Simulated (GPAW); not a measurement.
**SnBr2 (P-3m1): G0W0 with GPAW, start to end**

Wanted: ground state, empty states, screening and self-energy for SnBr2 (P-3m1).

Calculated with GPAW 26.7.0; LDA and many-body steps on it, plane waves.

## (1) Set-up

Symmetry: P-3m1, No. 164, trigonal system. Conventional cell: a = 4.330 Å, b = 4.330 Å, c = 6.560 Å, α = 90.00°, β = 90.00°, γ = 120.00°. Nearest to Sn lie 6 Br at 3.01 Å. Nearest to Br lie 3 Sn at 3.01 Å. Farther neighbours and most contacts between anions are not listed.

The cell and positions are those that the Materials Project relaxed with its own functionals (PBE, PBE+U or r2SCAN), kept fixed.

## (2) Ground state

This step: GPAW 26.7.0; DFT, LDA, plane waves, PAW.

The ground-state density comes first.

Contents of run.py:

```python
import json
import numpy as np
from gpaw.mpi import world
from ase import Atoms
from gpaw import GPAW, PW, FermiDirac

atoms = Atoms(['Sn', 'Br', 'Br'],
    cell=[[4.3298098377, 0.0000000000, 0.0000000000],
      [-2.1649049189, 3.7497253130, 0.0000000000],
      [0.0000000000, 0.0000000000, 6.5599054600]],
    scaled_positions=[[0.0000000000, 0.0000000000, 0.5000000000],
      [0.6666666667, 0.3333333333, 0.2449961700],
      [0.3333333333, 0.6666666667, 0.7550038300]],
    pbc=(True, True, True))
calc = GPAW(mode=PW(450),
    xc='LDA',
    kpts={'size': (6, 6, 4), 'gamma': True},
    occupations=FermiDirac(0.001),
    nbands=-7,
    convergence={'density': 1e-6, 'bands': -3},
    maxiter=100,
    txt='gs.txt')
atoms.calc = calc
res = {'energy': atoms.get_potential_energy()}
kpts = calc.get_ibz_k_points()
res['kpts'] = kpts
res['eigenvalues'] = [calc.get_eigenvalues(kpt=k) for k in range(len(kpts))]
res['n_electrons'] = calc.get_number_of_electrons()
calc.write('gs.gpw')

if world.rank == 0:
    with open('result.json', 'w') as f:
        json.dump(res, f, default=lambda x: x.tolist())
```

Launch:

```bash
$ mpirun -n 4 gpaw python run.py
```

Numbers of over 12 decimals in the logs are rounded to 6 here.

Log:

```text
__  _  _
 | _ |_)|_||  |
 |__||  | ||/\| - 26.7.0

Input parameters:
  mode=PW(ecut=450.000000),
  convergence={'density': 1e-06, 'bands': -3},
  kpts=MonkhorstPack(size=(6, 6, 4), gamma=True),
  maxiter=100,
  nbands=-7,
  occupations=Occupations(name='fermi-dirac', width=0.001, fixmagmom=False),
  xc=XC(name='LDA')
  [... matrices ...]
Diagonalizing LCAO Hamiltonian
Converting LCAO to pw mode

         Br

       Sn

             Br

Atoms  # Å, Bohr magnetons
|   | symbol |         x |        y |        z |    initial magnetic moments |
| 0 |     Sn |  0.000000 | 0.000000 | 3.279953 | ( 0.0000,  0.0000,  0.0000) |
| 1 |     Br |  2.164905 | 1.249908 | 1.607152 | ( 0.0000,  0.0000,  0.0000) |
| 2 |     Br | -0.000000 | 2.499817 | 4.952754 | ( 0.0000,  0.0000,  0.0000) |

Unit cell  # Å
| periodic |         x |        y |        z |  lengths |     angles |
|      yes |  4.329810 | 0.000000 | 0.000000 | 4.329810 |  90.000000 |
|      yes | -2.164905 | 3.749725 | 0.000000 | 4.329810 |  90.000000 |
|      yes |  0.000000 | 0.000000 | 6.559905 | 6.559905 | 120.000000 |

Number of symmetries: 12
Symmetry operations  # r_c * U_cc + t_c -> r_c
|    | kind |            matrix            |
|  0 |  σ   |  1, 1, 0,  0,-1, 0,  0, 0, 1 |
|  1 |  S6  |  1, 1, 0, -1, 0, 0,  0, 0,-1 |
|  2 |  E   |  1, 0, 0,  0, 1, 0,  0, 0, 1 |
|  3 |  C2  |  1, 0, 0, -1,-1, 0,  0, 0,-1 |
|  4 |  C2  |  0, 1, 0,  1, 0, 0,  0, 0,-1 |
|  5 |  C3  |  0, 1, 0, -1,-1, 0,  0, 0, 1 |
|  6 |  S6  |  0,-1, 0,  1, 1, 0,  0, 0,-1 |
|  7 |  σ   |  0,-1, 0, -1, 0, 0,  0, 0, 1 |
|  8 |  σ   | -1, 0, 0,  1, 1, 0,  0, 0, 1 |
|  9 |  i   | -1, 0, 0,  0,-1, 0,  0, 0,-1 |
| 10 |  C3  | -1,-1, 0,  1, 0, 0,  0, 0, 1 |
| 11 |  C2  | -1,-1, 0,  0, 1, 0,  0, 0,-1 |

BZ-sampling:
  Number of BZ points: 144
  Number of IBZ points: 24

  Monkhorst-Pack size: [6, 6, 4]
  Monkhorst-Pack shift: [0.083333, 0.083333, 0.125]

K-points  # in reciprocal-cell coordinates
|     |                                coordinates |     weight |
|   0 | (  0.00000000,   0.00000000,   0.00000000) | 0.00694444 |
|   1 | (  0.00000000,   0.00000000,   0.25000000) | 0.01388889 |
|   2 | (  0.00000000,   0.00000000,   0.50000000) | 0.00694444 |
|   3 | (  0.16666667,   0.00000000,  -0.25000000) | 0.04166667 |
|   4 | (  0.16666667,   0.00000000,   0.00000000) | 0.04166667 |
|   5 | (  0.16666667,   0.00000000,   0.25000000) | 0.04166667 |
|   6 | (  0.16666667,   0.00000000,   0.50000000) | 0.04166667 |
|   7 | (  0.33333333,  -0.16666667,   0.00000000) | 0.04166667 |
|   8 | (  0.33333333,  -0.16666667,   0.25000000) | 0.08333333 |
|   9 | (  0.33333333,  -0.16666667,   0.50000000) | 0.04166667 |
| ... |                                            |            |
|  23 | (  0.50000000,   0.50000000,   0.50000000) | 0.02083333 |

Plane wave coefficients: 2327
Cutoff: 450.000000 eV

Spin-components: 1 (collinear spins)
Bands:           21
Projectors:      16
Spin-degeneracy: 2
Datatype:        complex128

  Storage: CPU
  Wave functions: 18_716_544 bytes (4_679_136 per core)
  Projectors: 20_499_072 bytes (5_124_768 per core)
  [... matrices ...]
Parallelization:
  kpt:    4
  domain: 1
  band:   1

Density:
  Valence electrons: 28.0
  Components: 1
  Grid points: [24 24 35]
  Charge: 0.0  # |e|

Potential:
  Grid points: [24 24 35]

species:
  Sn:
    name:    Tin
    Z:       50.0
    valence: 14
    core:    36
    charge:  0.0  # [|e|]
    compensation charges:
      type: gauss
      rc: 0.38  # [Å]
      lmax: 2
    cutoffs:
      filter: 2.23  # [Å]
      core: 2.35  # [Å]
    projectors
    | kind |    occ | energy [eV] | rcut [Å] |
    |   5s |  2.000 |     -10.799 |    1.201 |
    |   5p |  2.000 |      -3.869 |    1.270 |
    |   4d | 10.000 |     -25.910 |    1.185 |
    |    s |        |      16.413 |    1.201 |
    |    p |        |      23.342 |    1.270 |
    |    d |        |       1.302 |    1.185 |

    Using partial waves for Sn as LCAO basis

  Br:
    name:    Bromine
    Z:       35.0
    valence: 7
    core:    28
    charge:  0.0  # [|e|]
    compensation charges:
      type: gauss
      rc: 0.35  # [Å]
      lmax: 2
    cutoffs:
      filter: 1.98  # [Å]
      core: 2.38  # [Å]
    projectors
    | kind |    occ | energy [eV] | rcut [Å] |
    |   4s |  2.000 |     -20.306 |    1.111 |
    |   4p |  5.000 |      -8.003 |    1.111 |
    |    s |        |       6.906 |    1.111 |
    |    p |        |      19.208 |    1.111 |
    |    d |        |       0.000 |    1.111 |

    Using partial waves for Br as LCAO basis

Reference energy: -309490.675588  # eV

eigensolver:
  PPCG
  Converge bands: -3
  niter=2

density mixing:
  MSR1-Mixer
  Pratt-step length: 0.05
  Maximum mixing coefficient: 0.75
  Old densities: 10
  SVD Regularization: 0.005
  Good broyden scale: 1.0
  Trust region scale: 1.0
  Backstep threshold: 4.0
  History deletion threshold: 6.0
  Fourier metric: weight=20.0, sigma=0.015

occupation numbers:
  Fermi-Dirac:
    width: 0.0010  # eV

poisson solver:
  ecut: 3600.000000  # eV

xc functional:
  name: None

Initialization done in: 1.158 s

convergence criteria:
- Maximum integral of absolute [dens]ity change: 1e-06 electrons / valence electron
- Maximum [total energy] change in last 3 cyles: 0.0005 eV / valence electron
- Maximum integral of absolute [eigenst]ate change: 4e-08 eV^2 / valence electron
maximum number of iterations: 100

SCF iterations
|iter     |     time |      energy | eigst |  dens |
|iter:   1|  |  -11.258236 | +1.14 |       |
|iter:   2|  |  -11.187195 | -0.18 | -1.32 |
|iter:   3|  |  -10.964344 | -1.51 | -1.38 |
|iter:   4|  |  -10.960215 | -3.41 | -1.91 |
|iter:   5|  |  -10.960056c| -4.56 | -2.33 |
|iter:   6|  |  -10.960053c| -5.92 | -3.29 |
|iter:   7|  |  -10.960053c| -7.04 | -3.82 |
|iter:   8|  |  -10.960053c| -7.59c| -4.32 |
|iter:   9|  |  -10.960053c| -8.10c| -4.85 |
|iter:  10|  |  -10.960053c| -9.05c| -5.78 |
|iter:  11|  |  -10.960053c| -9.59c| -6.42c|

Converged in 11 steps
SCF loop duration: 6.365 s (0.579 s/step)
Energy contributions relative to reference atoms: (reference = -309490.675588)
  [... matrices ...]
Energy contributions:
  Kinetic:          10.776444
  Coulomb:         -12.479739
  Zero:             -0.035022
  External:          0.000000
  Xc:               -9.221736
  Entropy:          -0.000000
  Spinorbit:         0.000000
  ----------------------------
  Free energy:     -10.960053
  Extrapolated:    -10.960053

dipole moment: (-7.410173, -12.834796, -0.000006)  # |e|*Ang

Fermi level: 2.382
Eigenvalues  # (at kpt = [0.000, 0.000, 0.000])
| band index |      eig [eV] | occ [0-2] |
|          0 |       -19.363 |     2.000 |
|        ... |               |           |
|          6 |       -12.636 |     2.000 |
|          7 |        -4.863 |     2.000 |
|          8 |        -0.421 |     2.000 |
|          9 |        -0.421 |     2.000 |
|         10 |        -0.379 |     2.000 |
|         11 |        -0.379 |     2.000 |
|         12 |        -0.017 |     2.000 |
|         13 |         0.110 |     2.000 |
|         14 |         3.317 |     0.000 |
|         15 |         4.772 |     0.000 |
|         16 |         4.772 |     0.000 |
|         17 |         7.847 |     0.000 |
|         18 |         9.433 |     0.000 |
|         19 |         9.778 |     0.000 |
|         20 |         9.778 |     0.000 |

Gap: 1.749 eV
Transition (v -> c):
  (s=0, k=16, n=13, [0.33, 0.33, 0.50]) -> (s=0, k=2, n=14, [0.00, 0.00, 0.50])
Direct/indirect transitions are different
Direct gap: 1.950 eV
Transition at: (s=0, k=2, n=13, [0.00, 0.00, 0.50])
# Writing to gs.gpw (mode='')
  [... matrices ...]
```

Elapsed: 9.7 s, on 4 MPI ranks of Arm Neoverse V1, shared host; peak memory 0.68 GiB.

This step gave:

```
total energy               : -10.96 eV
gap                        : 1.749 eV
k of the valence top       : 0.3333, 0.3333, 0.5
k of the conduction bottom : 0, 0, 0.5
least direct gap           : 1.950 eV
```

The gap is indirect, with the least direct gap 0.20 eV higher.

## (3) Empty states on the mesh, 3×3×2 mesh, 368 bands

The sums over transitions need many empty states on a uniform mesh; this step solves for them.

Contents of run.py:

```python
import json
import numpy as np
from gpaw.mpi import world
from gpaw import GPAW

calc = GPAW('gs.gpw').fixed_density(kpts={'size': (3, 3, 2), 'gamma': True},
    parallel={'domain': 1, 'band': 1},
    txt='nscf.txt')
calc.diagonalize_full_hamiltonian(nbands=368)
calc.write('full.gpw', mode='all')
res = {}
kpts = calc.get_ibz_k_points()
res['kpts'] = kpts
res['eigenvalues'] = [calc.get_eigenvalues(kpt=k) for k in range(len(kpts))]
res['n_electrons'] = calc.get_number_of_electrons()

if world.rank == 0:
    with open('result.json', 'w') as f:
        json.dump(res, f, default=lambda x: x.tolist())
```

Launch:

```bash
$ mpirun -n 4 gpaw python run.py
```

Log:

```text
Diagonalizing LCAO Hamiltonian
Converting LCAO to pw mode
convergence criteria:
- Maximum integral of absolute [eigenst]ate change: 4e-08 eV^2 / valence electron
maximum number of iterations: 100

SCF iterations
|iter     |     time |      energy | eigst |  dens |
|iter:   1|  |             | +1.05 |       |
|iter:   2|  |             | -0.38 |       |
|iter:   3|  |             | -1.90 |       |
[...]
|iter:   7|  |             | -6.17 |       |
|iter:   8|  |             | -7.06 |       |
|iter:   9|  |             | -7.77c|       |
SCF steps: 9
  __  _  _
 | _ |_)|_||  |
 |__||  | ||/\| - 26.7.0

Input parameters:
  mode=PW(ecut=450.000000),
  convergence={'density': 1e-06, 'bands': -3},
  gpts=array([24, 24, 35]),
  kpts=MonkhorstPack(size=(3, 3, 2), gamma=True),
  maxiter=100,
  nbands=21,
  occupations=Occupations(name='fermi-dirac', width=0.001, fixmagmom=False),
  parallel={'domain': 1, 'band': 1},
  xc=XC(name='LDA')
Matrix size: 2321x2321
# Writing to full.gpw (mode='all')
  [... matrices ...]

timing:  # [seconds]
  Total: 35.457  # ━━━━━━━━━━━━━━━━━━━━━━━━━━━━━━━━━━━━━━━━━━━━━━━━━━━━━━━━━━
```

Wall time 40 s (4 MPI ranks); peak memory 2 GiB.

Numbers from this step:

- gap: 1.749 eV
- k of the valence top: 0.3333, 0.3333, 0.5
- k of the conduction bottom: 0, 0, 0.5
- least direct gap: 1.950 eV
- k points computed: 6
- lowest point of the top converged band, above the valence top: 123.4684 eV

On this mesh the gap is 1.749 eV.

## (4) Screening and self-energy, 3×3×2 mesh, 166 bands, screening to 78 eV

G0W0 replaces the xc potential by the self-energy, built once from these orbitals. Only a window of levels is corrected, while the sums run over the empty bands that the input names.

This step: G0W0 on LDA, plane waves, PAW.

Contents of run.py:

```python
import json
import numpy as np
from gpaw.mpi import world
from gpaw.response.g0w0 import G0W0

gw = G0W0('full.gpw',
    filename='gw',
    kpts=[0, 1, 5],
    bands=(12, 16),
    ecut=78,
    nbands=166,
    integrate_gamma='WS',
    ppa=True)
gw.calculate()
res = {mode: {k: v for k, v in r.items() if k != 'sigma_eskwn'}
       for mode, r in gw.all_results.items()}

if world.rank == 0:
    with open('result.json', 'w') as f:
        json.dump(res, f, default=lambda x: x.tolist())
```

Launch:

```bash
$ mpirun -n 4 gpaw python run.py
```

Log:

```text
Using integrator: PointIntegrator
FrequencyGridDescriptor(from 0.000+0.000j to 0.000+27.211j eV, 2 points)
Nonperiodic BCs:  [False False False]
Using integrator: PointIntegrator
FrequencyGridDescriptor(from 0.000+0.000j to 0.000+27.211j eV, 2 points)
Nonperiodic BCs:  [False False False]
  ___  _ _ _
 |   || | | |
 | | || | | |
 |__ ||_____|
 |___|

BZ k-points: Symmetries present (total): 12

  [... matrices ...]
18 k-points: 3 x 3 x 2 Monkhorst-Pack grid + [0.000000,0.000000,1/4]
6 k-points in the irreducible part of the Brillouin zone
       k-points in crystal coordinates                weights
   0:     0.00000000    0.00000000    0.00000000          1/18
   1:     0.00000000    0.00000000    0.50000000          1/18
   2:     0.33333333    0.00000000    0.00000000          6/18
   3:     0.33333333    0.00000000    0.50000000          6/18
   4:     0.33333333    0.33333333    0.00000000          2/18
   5:     0.33333333    0.33333333    0.50000000          2/18

Distributing spins, k-points and bands (1 x 3 x 4) over 4 processes
Number of blocks: 1

Quasi particle states:
k-points (IBZ indices): [0, 1, 5]
Band range: (12, 16)
  [... matrices ...]
Computational parameters:
Plane wave cut-off: 78 eV
Number of bands: 166
Coulomb cutoff: None
Broadening: 0.1 eV

fxc modes: GW
Kernel: RPA
Using Godby-Needs plasmon-pole approximation:
  Fitting energy: i*E0, E0 = 1.000 Hartree
Summing all q:

Calculating screened Coulomb potential
No Coulomb truncation
FrequencyGridDescriptor(from 0.000+0.000j to 0.000+27.211j eV, 2 points)
Removing empty qpoint cache files...

Calculating chi0 body with:
    Ground state adapter containing:
    Number of spins: 1
    Number of kpoints: 18
    Number of irreducible kpoints: 6
    Number of completely occupied states: 14
    Number of partially occupied states: 14
    Occupied states memory: 4.306640625 M / cpu

    Linear response parametrization:
    q_c: [0.0, 0.0, 0.0]
    Number of frequency points: 2
    Planewave cutoff: 78.0
    Number of bands: 166
    Number of planewaves: 159
    Broadening (eta): 1e-06
    comm.size: 4
    kncomm.size: 4
    blockcomm.size: 1

    Memory estimate of potentially large arrays:
        chi0_wGG: 0.771515 M / cpu
Integrating chi0 body.

Symmetries of q_c:
    Direct symmetries (Uq -> q): 12
    Indirect symmetries (TUq -> q): 0
In total 12 allowed symmetries.

  [... matrices ...]
6 groups of equivalent kpoints. 66.666667% reduction.

Integral kind: response function
Integrating chi0 head and wings.

Symmetries of q_c:
    Direct symmetries (Uq -> q): 12
    Indirect symmetries (TUq -> q): 0
In total 12 allowed symmetries.

  [... matrices ...]
6 groups of equivalent kpoints. 66.666667% reduction.

Integral kind: response function wings

Calculating chi0 body with:
    Ground state adapter containing:
    Number of spins: 1
    Number of kpoints: 18
    Number of irreducible kpoints: 6
    Number of completely occupied states: 14
    Number of partially occupied states: 14
    Occupied states memory: 4.306640625 M / cpu

[... the further q-points ...]

Results:
f:      Occupation numbers
eps:     KS-eigenvalues [eV]
vxc:     KS vxc [eV]
exx:     Exact exchange [eV]
sigma:   Self-energies [eV]
dsigma:  Self-energy derivatives
Z:       Renormalization factors
qp:      QP-energies [eV]

k-point 0 (0): (0.000, 0.000, 0.000)                GW
band       f     eps     vxc     exx   sigma  dsigma       Z      qp
                                                                   GW
  12   1.000  -0.017 -16.188 -19.391   2.535  -0.290   0.775  -0.535
  13   1.000   0.110 -14.880 -16.951   1.585  -0.266   0.790  -0.274
  14   0.000   3.317 -11.412  -7.128  -3.288  -0.232   0.811   4.124
  15   0.000   4.772 -12.944  -8.316  -3.433  -0.247   0.802   5.730

k-point 1 (1): (0.000, 0.000, 0.500)                GW
band       f     eps     vxc     exx   sigma  dsigma       Z      qp
                                                                   GW
  12   1.000  -0.270 -16.076 -19.426   2.579  -0.292   0.774  -0.866
  13   1.000   1.086 -16.608 -18.466   1.529  -0.267   0.789   0.827
  14   0.000   3.036 -11.157  -6.921  -3.274  -0.227   0.815   3.820
  15   0.000   4.646 -12.684  -8.118  -3.403  -0.243   0.805   5.582

k-point 2 (5): (0.333, 0.333, 0.500)                GW
band       f     eps     vxc     exx   sigma  dsigma       Z      qp
                                                                   GW
  12   1.000  -0.168 -16.084 -19.384   2.556  -0.289   0.776  -0.745
  13   1.000   1.287 -16.915 -18.857   1.604  -0.265   0.790   1.021
  14   0.000   4.705 -12.919  -8.486  -3.285  -0.242   0.805   5.629
  15   0.000   4.705 -12.919  -8.486  -3.285  -0.242   0.805   5.629
```

The job ended after 36 s (4 MPI ranks; peak memory 1.4 GiB; 2.4 min of CPU time).

Numbers from this step:

- G0W0 gap on the points computed: 2.799 eV
- least direct G0W0 gap on the computed points: 2.994 eV
- Z at the valence top: 0.7904
- Z at the conduction bottom: 0.8148
- starting gap on the mesh: 1.749 eV
- k of the valence top: 0.3333, 0.3333, 0.5
- k of the conduction bottom: 0, 0, 0.5

The gap on the mesh goes from 1.75 eV to 2.80 eV, a correction of +1.05 eV.

Limits: finite bands, cutoff and mesh; no spin-orbit coupling; coarse k mesh. v1 is the top filled band, c1 the lowest empty one. The levels before and after the correction (eV, zero at the valence-band top of each column):

```
           conduction bottom  valence top
Kohn-Sham               1.75         0.00
     G0W0               2.80         0.00
```

```
                             level  energy (eV)
Kohn-Sham             (0 0 0.5) v2       -1.557
Kohn-Sham             (0 0 0.5) v1       -0.202
Kohn-Sham             (0 0 0.5) c1        1.749
Kohn-Sham             (0 0 0.5) c2        3.359
Kohn-Sham     (0.333 0.333 0.5) v2       -1.455
Kohn-Sham     (0.333 0.333 0.5) v1        0.000
Kohn-Sham  (0.333 0.333 0.5) c1-c2        3.417
     G0W0             (0 0 0.5) v2       -1.887
     G0W0             (0 0 0.5) v1       -0.194
     G0W0             (0 0 0.5) c1        2.799
     G0W0             (0 0 0.5) c2        4.562
     G0W0     (0.333 0.333 0.5) v2       -1.766
     G0W0     (0.333 0.333 0.5) v1        0.000
     G0W0  (0.333 0.333 0.5) c1-c2        4.608
```

## (5) Where the time went

Times are wall times on 4 MPI ranks of Arm Neoverse V1, shared host, good to a factor of about two.

```
                     step   time  share  memory (GiB)
             ground state  9.7 s   11 %          0.68
 empty states on the mesh   40 s   47 %           2.0
screening and self-energy   36 s   42 %           1.4
```

## (6) Results

```yaml
lda_gap: 1.75 eV, indirect
g0w0_gap_on_the_mesh: 2.80 eV
gw_settings: 3×3×2 mesh, 166 bands, screening to 78 eV, Godby-Needs plasmon pole
known_limits: not at the basis limit; no spin-orbit coupling; coarse k mesh
```

G0W0 moves the gap on the mesh from 1.75 eV to 2.80 eV (+1.05 eV), with Z of 0.79 and 0.81 at the edges. Only 3 of the mesh's irreducible points were corrected, so a valley elsewhere could overtake. Bands and cutoff are finite, so the gap is not at the basis limit. The miss can reach some tenths of an eV and take either sign; the mesh is an error of its own. These stock PAW sets were not made for GW; the filled d or f shell of Br lies in the frozen core, which bears on start and correction. In the G0W0 run levels were corrected at 3 k points alone, so a gap called «on the mesh» is the least over those, and an edge elsewhere would be missed. The 3×3×2 mesh is coarse for this cell, which bears on the long-range parts of exchange and screening. The many-body steps are scalar-relativistic: spin-orbit coupling is not in them.

[Paths, hosts, dates, memory and timing lines, banners, echoed tables and standing remarks are left out of the program output.]

[Logs are printed without paths, hosts, clocks, repeated set-up lines and the standing remarks that a program may print on its own settings, such as how far it seeks lower states.]

[Runs of the session that timed out or met a known fault of the program may be left out.]

[Hosts, paths, dates, database ids (printed as entryN), source tags and the programs' standing remarks are cut or masked in the printed files.]
